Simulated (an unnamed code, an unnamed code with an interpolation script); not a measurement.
# CsPbCl3 (Pm-3m): what limits a Wannier interpolation of GW, part 2 of 2

How do the Wannier model and the GW settings move the interpolated bands of CsPbCl3 (Pm-3m)?

unnamed code; maximally localised Wannier functions, PBE, plane waves, PAW; PAW set soft_1. Known limits of the many-body steps: not at the basis limit; no spin-orbit coupling; coarse k mesh.

So far. Step 3 (Wannier model on 4×4×4): Near the gap the model misses directly solved bands by 22.6 meV r.m.s. and by 87 meV at most in the window tested. This tests the starting bands, not the corrections carried with them. Step 5 (G0W0: 4×4×4 mesh, 734 empty bands, screening to 150 eV …): The G0W0 gap on the mesh is 3.224 eV.

## 6. G0W0: 2×2×2 mesh, 734 empty bands, screening to 150 eV, PAW set soft_1 files

Level of this step: G0W0 on PBE, plane waves, PAW; PAW set soft_1 (unnamed code).

Input file input.yaml:

```yaml
crystal:
  lattice:
    - [5.605, 0.0, 0.0]
    - [0.0, 5.605, 0.0]
    - [0.0, 0.0, 5.605]
  atoms:
    - { symbol: Cs, position: [0.0, 0.0, 0.0] }
    - { symbol: Pb, position: [0.5, 0.5, 0.5] }
    - { symbol: Cl, position: [0.5, 0.5, 0.0] }
    - { symbol: Cl, position: [0.0, 0.5, 0.5] }
    - { symbol: Cl, position: [0.5, 0.0, 0.5] }
kpoints:
  mp_grid: { grid: [2, 2, 2] }
hamiltonian:
  xc: pbe
  pseudopotentials: { kind: paw, paw: { folder: soft_1 } }
scf:
  occupations: { method: fixed }
gw:
  n_empty_bands: 734
  ecut_chi: 150.0
  qp_bands: [v9, c3]
  screening: { model: contour_deformation }
```

Started as:

```bash
> dft run input.yaml --threads 2 --pin off --max-ram 92160MiB --backend cuda --events-out ev --progress --plain --runs-dir out --devices 1 --max-vram 13GiB
```

Numbers of over 12 decimals in the logs are rounded to 6 here.

Output:

```text
GPUs: using 1 of 1 available (devices: 1).
[...]
GPU FFT provider: cuFFT
GPU libraries: cuBLAS 13.8.2, cuFFT 12.4.0, cuSOLVER 12.3.4
Crystal: 5 atoms, lattice volume = 176.087 Å³
Basis set: ecut = 420 eV, 3407 PW (Γ)
Bands: 27, of which v1, the nominal top of the filled ones, is band 22 counted from 1 (21 counted from 0)
Symmetry: 48 space group operations
[...]
k-points: 4 of 8
[...]
0    21      1.6792   -20.6648     3.2603   -16.2346  0.7204     0.4490     0.5094  root
[...]
3    22      4.1696   -21.0698     1.4803   -18.6974  0.7503     3.2514     3.2774  root
     3    23      6.0521    -7.5639    -3.7802   -11.6775  0.7781     6.3885     6.3855  root
     3    24      6.0521    -7.5639    -3.7802   -11.6775  0.7781     6.3885     6.3855  root
     3    25      6.0521    -7.5639    -3.7802   -11.6775  0.7781     6.3885     6.3855  root
[key lines of the parts left out:]
SCF converged after 7 iterations
Free energy (F): -20825.266767 eV
Fermi energy:    4.169580 eV
```

Elapsed: 12 s, on 1 × NVIDIA H100 80GB HBM3 (shared by 6 runs) with 2 threads of AMD EPYC 7R13 (Zen 3), shared host; peak memory 1.5 GiB.

The G0W0 gap on the mesh is 3.108 eV.

## 7. G0W0: 4×4×4 mesh, 341 empty bands, screening to 90 eV, PAW set soft_1 files

Edit input.yaml of step 6 so:

```diff
@@ -12,3 +12,3 @@
 kpoints:
-  mp_grid: { grid: [2, 2, 2] }
+  mp_grid: { grid: [4, 4, 4] }
 hamiltonian:
@@ -19,4 +19,4 @@
 gw:
-  n_empty_bands: 734
-  ecut_chi: 150.0
+  n_empty_bands: 341
+  ecut_chi: 90
   qp_bands: [v9, c3]
```

Output:

```text
GPUs: using 1 of 1 available (devices: 1).
[...]
GPU FFT provider: cuFFT
GPU libraries: cuBLAS 13.8.2, cuFFT 12.4.0, cuSOLVER 12.3.4
Crystal: 5 atoms, lattice volume = 176.087 Å³
Basis set: ecut = 420 eV, 3407 PW (Γ)
Bands: 27, of which v1, the nominal top of the filled ones, is band 22 counted from 1 (21 counted from 0)
Symmetry: 48 space group operations
[...]
k-points: 10 of 64
[...]
0    21      1.6168   -20.6387     3.2549   -16.2523  0.7407     0.4483     0.4852  root
[...]
9    22      4.1519   -20.3628     1.1082   -18.7103  0.7794     3.6028     3.6076  root
     9    23      6.0887    -7.9024    -3.2266   -11.6821  0.8055     6.6469     6.6417  root
     9    24      6.0887    -7.9024    -3.2266   -11.6821  0.8055     6.6469     6.6417  root
     9    25      6.0887    -7.9024    -3.2266   -11.6821  0.8055     6.6469     6.6417  root
[key lines of the parts left out:]
SCF converged after 7 iterations
Free energy (F): -20825.818367 eV
Fermi energy:    4.151850 eV
```

The job ended after 28 s (1 × NVIDIA H100 80GB HBM3 (shared by 6 runs) with 2 threads; peak memory 1.4 GiB; 33 s of CPU time).

The G0W0 gap on the mesh is 3.034 eV.

## 8. G0W0: 4×4×4 mesh, 734 empty bands, screening to 150 eV, plasmon pole, PAW set soft_1 files

Edit input.yaml of step 7 so:

```diff
@@ -19,5 +19,5 @@
 gw:
-  n_empty_bands: 341
-  ecut_chi: 90
+  n_empty_bands: 734
+  ecut_chi: 150.0
   qp_bands: [v9, c3]
-  screening: { model: contour_deformation }
+  screening: { model: godby_needs }
```

Output:

```text
GPUs: using 1 of 1 available (devices: 1).
[...]
GPU FFT provider: cuFFT
GPU libraries: cuBLAS 13.8.2, cuFFT 12.4.0, cuSOLVER 12.3.4
Crystal: 5 atoms, lattice volume = 176.087 Å³
Basis set: ecut = 420 eV, 3407 PW (Γ)
Bands: 27, of which v1, the nominal top of the filled ones, is band 22 counted from 1 (21 counted from 0)
Symmetry: 48 space group operations
[...]
k-points: 10 of 64
[...]
0    21      1.6168   -20.6387     3.0564   -16.2523  0.7691     0.2678     0.2867  root
[...]
9    22      4.1519   -20.3628     0.8861   -18.7103  0.7933     3.3821     3.3855  root
     9    23      6.0887    -7.9024    -3.3241   -11.6821  0.8242     6.5455     6.5442  root
     9    24      6.0887    -7.9024    -3.3241   -11.6821  0.8242     6.5455     6.5442  root
     9    25      6.0887    -7.9024    -3.3241   -11.6821  0.8242     6.5455     6.5442  root
[key lines of the parts left out:]
SCF converged after 7 iterations
Free energy (F): -20825.818367 eV
Fermi energy:    4.151850 eV
```

Run time: 84 s. Hardware: 1 × NVIDIA H100 80GB HBM3 (shared by 6 runs) with 2 threads; peak memory 5.1 GiB.

The G0W0 gap on the mesh is 3.159 eV.

## 9. Interpolated results

Times are wall times on 1 × NVIDIA H100 80GB HBM3 (shared by 6 runs) with 2 threads of AMD EPYC 7R13 (Zen 3), shared host, good to a factor of about two.

| GW mesh | empty bands | cutoff (eV) | frequency | gap on mesh (eV) | gap over zone (eV) | direct gap (eV) | valence width (eV) | GW time |
| --- | --- | --- | --- | --- | --- | --- | --- | --- |
| 4×4×4 | 734 | 150 | contour deformation | 3.224 | 3.224 | 3.224 | 4.993 | 44 s |
| 2×2×2 | 734 | 150 | contour deformation | 3.108 | 3.163 | 3.163 | 4.871 | 12 s |
| 4×4×4 | 341 | 90 | contour deformation | 3.034 | 3.034 | 3.034 | 5.182 | 28 s |
| 4×4×4 | 734 | 150 | plasmon pole | 3.159 | 3.159 | 3.159 | 5.242 | 84 s |

## 10. What came out

```
4×4×4 mesh, 734 empty bands, screening to 150 eV, PAW set soft_1 files               : 3.22 eV
2×2×2 mesh, 734 empty bands, screening to 150 eV, PAW set soft_1 files               : 3.16 eV
4×4×4 mesh, 341 empty bands, screening to 90 eV, PAW set soft_1 files                : 3.03 eV
4×4×4 mesh, 734 empty bands, screening to 150 eV, plasmon pole, PAW set soft_1 files : 3.16 eV
```

**Reading.** The largest change, −0.19 eV in the gap over the zone, comes with 4×4×4 mesh, 341 empty bands, screening to 90 eV, PAW set soft_1 files. The first run is a reference, not a converged one, and where a row moves several settings no single cause can be named. Rows on another GW mesh add that mesh's corrections to the bands of the one model. Coarser Wannier mesh (4×4×4): the miss near the gap goes from 4 (the model on 8×8×8) to 23 meV and the total spread from 35.0 to 32.8 Å². With 2×2×2 mesh, 734 empty bands, screening to 150 eV, PAW set soft_1 files the gap over the zone moves by −0.06 eV and that on the mesh by −0.12 eV. With 4×4×4 mesh, 341 empty bands, screening to 90 eV, PAW set soft_1 files the gap over the zone moves by −0.19 eV and that on the mesh by −0.19 eV. With 4×4×4 mesh, 734 empty bands, screening to 150 eV, plasmon pole, PAW set soft_1 files the gap over the zone moves by −0.07 eV and that on the mesh by −0.06 eV. Gaps over the zone and on the mesh differ where an edge lies off the mesh, or where a GW run starts from another density: the starting gap over the zone is 1.937 eV, on the GW meshes it is 1.937 eV and 1.883 eV. Where an edge is built on 6p states of lead, bismuth or thallium, scalar-relativistic gaps usually stand too wide, by a few tenths to over one eV. This is the ideal cubic cell; many perovskites, halides above all, are cubic only on average, and local tilts or off-centring can widen the gap. The many-body steps are scalar-relativistic: spin-orbit coupling is not in them.

[Paths, hosts, dates, memory and timing lines, banners, echoed tables and standing remarks are left out of the program output.]

[Logs are printed without paths, hosts, clocks, repeated set-up lines and the standing remarks that a program may print on its own settings, such as how far it seeks lower states.]

[Runs of the session that timed out or met a known fault of the program may be left out.]

[Hosts, paths, dates, database ids (printed as entryN), source tags and the programs' standing remarks are cut or masked in the printed files.]
